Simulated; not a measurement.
# Monolayer SnO, strain -2 %: surface electronic structure, part 3 of 3

Wanted: the bands by layer, the work function or ionisation potential, and valence spectra of monolayer SnO, strain -2 %. Spin–orbit coupling is left out of the bands unless a step names it.

DFT, PBEsol, plane-wave PAW, scalar-relativistic; PAW set soft_1.

So far, gap on the k-mesh (eV): step 2 (relaxing the atoms) 2.57.

### Step 3. Layer-resolved bands, DOS and potential (continued)

From the valence-band maximum. The planar mean, electrostatic potential by z:

z (Å), planar mean, electrostatic potential (eV) and a bar from the least value:
```
        0       5.44 ##############################
        1       5.44 ##############################
        2       5.44 ##############################
        3       5.44 ##############################
        4       5.44 ##############################
        5       5.40 ##############################
        6       4.85 #############################
        7      -1.70 #############
        8      -3.78 ########
        9      -7.08 
       10      -3.27 #########
       11       1.11 ####################
       12       5.12 #############################
       13       5.42 ##############################
       14       5.44 ##############################
       15       5.44 ##############################
       16       5.44 ##############################
       17       5.44 ##############################
```

The intensity has structure finer than the step of the table below, so its rows give means over 1 eV, whole bins alone (the curve runs from -22.5 to 1.46 eV). Peaks (eV: height): O K -7.2: 64.5, -4.7: 97.8, -2.3: 99.9, -0.4: 88.0; O K, E along x -7.1: 58.2, -4.8: 90.2, -2.3: 120, -0.6: 88.8; O K, E along y -7.1: 59.8, -4.9: 88.8, -2.3: 107, -0.6: 109; O K, E along z -7.2: 76.1, -4.2: 137, -3.6: 136, -0.2: 126.

Shapes are the site's partial DOS without matrix elements, which overweights lines from ligand s bands. Intensity against emission energy less the core level's binding energy, zero at the valence-band maximum; means over each step; values in % of the unpolarised maximum:

```tsv
emission energy less the core level's binding energy (eV)	O K	O K, E along x	O K, E along y	O K, E along z
-22	0.0757	0.0790	0.0786	0.0696
-21	0.520	0.572	0.571	0.416
-20	3.20	3.36	3.31	2.93
-19	0.277	0.341	0.345	0.145
-18	0.591	0.815	0.861	0.0986
-17	0.647	0.861	0.971	0.109
-16	0.209	0.252	0.272	0.103
-15	0.125	0.130	0.130	0.116
-14	0.146	0.150	0.149	0.141
-13	0.183	0.188	0.185	0.177
-12	0.241	0.249	0.243	0.231
-11	0.341	0.357	0.345	0.322
-10	0.551	0.593	0.564	0.497
-9	1.60	2.04	1.77	0.983
-8	19.1	25.4	21.2	10.6
-7	47.6	46.8	47.8	48.1
-6	25.4	29.6	29.7	17.0
-5	82.3	79.0	79.8	88.3
-4	84.6	63.0	61.4	129
-3	81.4	77.2	72.1	95.0
-2	74.1	96.5	88.7	37.0
-1	65.3	76.6	91.8	27.5
0	43.9	29.4	35.0	67.3
```

The spectra weight each projected shell by its atomic cross section (Dirac–Hartree–Slater) and angular factor, for unpolarised light with the analyser at 45° from the beam. Broadening, on top of any smearing of the DOS itself: a Gaussian of 0.6 eV and a Lorentzian of 0.05 eV plus 0 times the binding energy (full widths), Fermi edge at 300 K. Each atom is damped by exp[−depth/(λ cos θ)], θ = 75° from the normal, λ from the universal curve. Curves are cut 10 eV under the photon energy, above any shell that the free atom's threshold puts out of reach, or at the lower edge of the window: 11.2 eV at 21.2 eV, 22.6 eV at 100 eV, 22.6 eV at 600 eV, 22.6 eV at 1486.7 eV and 22.6 eV at 5950 eV. Dipole terms alone, which is rough above 3 keV; no background, satellites or final-state effects.

Share of each shell in the spectrum's area (%), by photon energy:

```tsv
shell	21.2 eV	100 eV	600 eV	1486.7 eV	5950 eV
Sn 5s	0.1	1.5	1.3	2.3	10.0
Sn 5p	5.4	0.7	0.8	1.3	4.0
Sn 4d	0.0	57.4	91.4	91.9	81.3
O 2s	0.0	9.4	4.2	3.7	4.4
O 2p	94.4	31.0	2.2	0.9	0.3
```

Cross sections used, in Mb an electron:

```tsv
shell	21.2 eV	100 eV	600 eV	1486.7 eV	5950 eV
Sn 5s	0.0091	0.032	0.0029	6.1e-4	4.4e-5
Sn 5p	0.64	0.012	0.0017	3.7e-4	1.7e-5
Sn 4d	-	0.20	0.029	0.0037	5.0e-5
O 2s	-	0.26	0.0091	9.4e-4	1.8e-5
O 2p	2.7	0.29	0.0014	6.3e-5	3.1e-7
```

Regions along c: top from 9.8 to 14.1 Å, middle from 8.3 to 9.5 Å.

States with weight above 0.08 nearest the zero at S of the zone, within the window kept, -6.7 to 6.5 eV (levels that the program groups as degenerate share a row):

```tsv
E (eV)	weight, total	weight, top	weight, middle
-4.09	1.00	0.10	0.62
-4.09	1.00	0.14	0.62
-3.31	1.00	0.04	0.82
-3.31	1.00	0.06	0.82
-0.66	1.00	0.06	0.31
-0.66	1.00	0.59	0.31
2.94	1.00	0.03	0.20
2.94	1.00	0.72	0.20
6.03	1.00	0.04	0.43
6.03	1.00	0.44	0.43
```

States with weight above 0.08 nearest the zero at Γ of the zone, within the window kept, -6.7 to 6.5 eV (levels that the program groups as degenerate share a row):

```tsv
E (eV)	weight, total	weight, top	weight, middle
-5.14	1.00	0.06	0.80
-4.78	1.00	0.06	0.78
-3.91	1.00	0.41	0.14
-2.59	1.00	0.03	0.87
-2.21	1.00	0.08	0.66
-0.66	1.00	0.02	0.90
-0.27	1.00	0.29	0.34
3.07	1.00	0.26	0.39
3.43	1.00	0.18	0.52
5.29	1.00	0.12	0.06
```

States with weight above 0.08 nearest the zero at N of the zone, within the window kept, -6.7 to 6.5 eV (levels that the program groups as degenerate share a row):

```tsv
E (eV)	weight, total	weight, top	weight, middle
-4.58	1.00	0.16	0.49
-3.89	1.00	0.14	0.52
-1.54	1.00	0.01	0.92
-1.11	1.00	0.38	0.19
-0.44	1.00	0.39	0.20
-0.23	1.00	0.01	0.93
2.83	1.00	0.43	0.09
3.17	1.00	0.40	0.14
4.95	1.00	0.38	0.20
5.43	1.00	0.38	0.20
```

States with weight above 0.08 nearest the zero at P of the zone, within the window kept, -6.7 to 6.5 eV (levels that the program groups as degenerate share a row):

```tsv
E (eV)	weight, total	weight, top	weight, middle
-4.58	1.00	0.16	0.49
-3.89	1.00	0.14	0.52
-1.54	1.00	0.01	0.92
-1.11	1.00	0.38	0.19
-0.44	1.00	0.39	0.20
-0.23	1.00	0.01	0.93
2.83	1.00	0.43	0.09
3.17	1.00	0.40	0.14
4.95	1.00	0.38	0.20
5.43	1.00	0.38	0.20
```

The largest force component on a free atom is 0.016 eV/Å, so the atoms are at rest for these settings too.

### Step 4. Summary of results

| Quantity | Value |
| --- | --- |
| ionisation potential | 5.44 eV |
| electron affinity (Kohn–Sham) | 2.95 eV |

In words: The valence top of monolayer SnO, strain -2 % lies 5.44 eV below the vacuum and the lowest empty level 2.95 eV. The gap on the path is indirect, between two points on the line from P to Γ. At 21.2 eV the valence spectrum has its highest listed peaks within 10.8 eV at 0.5 eV (O 2p), 2.4 eV (O 2p), 4.7 eV (O 2p) and 7.2 eV (O 2p). At 1486.7 eV the valence spectrum has its highest listed peaks within 13 eV at 0.4 eV (mixed, Sn 5s leading), 2.3 eV (mixed, O 2p leading), 4.7 eV (mixed, Sn 5p leading) and 7.2 eV (Sn 5s), and the deeper Sn 4d line at 20.2 eV is higher still (without the spin–orbit splitting that a measurement shows). The shell named is the one with most of the intensity, cross sections included, not always the one with most states there. The strain counts from the parent's lattice, not from this functional's own. Where the k-mesh misses a band edge that the path finds, ionisation potential and affinity are moved to the path's edges (step: bands). Semilocal functionals put filled localised shells such as Sn 4d too near the top of the filled states. Spin–orbit coupling is left out, which matters for the heavy atoms here. The affinity uses the Kohn–Sham gap, which is too small, so the true affinity is lower and the true ionisation potential usually higher.

Measured cost of the runs behind these results (SnO, 4 atoms, cutoff 420 eV), all on 4 threads of Arm Neoverse V2, shared host:

| run | level | k-mesh | wall time |
| --- | --- | --- | --- |
| relaxation of atoms | PBEsol+D3(BJ) | 6×6×1 | 8.7 s |
| SCF, states at listed k-points and DOS | PBEsol | 8×8×1 | 11 s |

[Logs are printed without paths, hosts, clocks, repeated set-up lines and the standing remarks that a program may print on its own settings, such as how far it seeks lower states.]

[Hosts, paths, dates, database ids (printed as entryN), source tags and the programs' standing remarks are cut or masked in the printed files.]

[Maps of the electrostatic potential energy from the program leave out the sawtooth potential of an applied field or a dipole correction, so their vacuum need not be flat; work functions include it.]
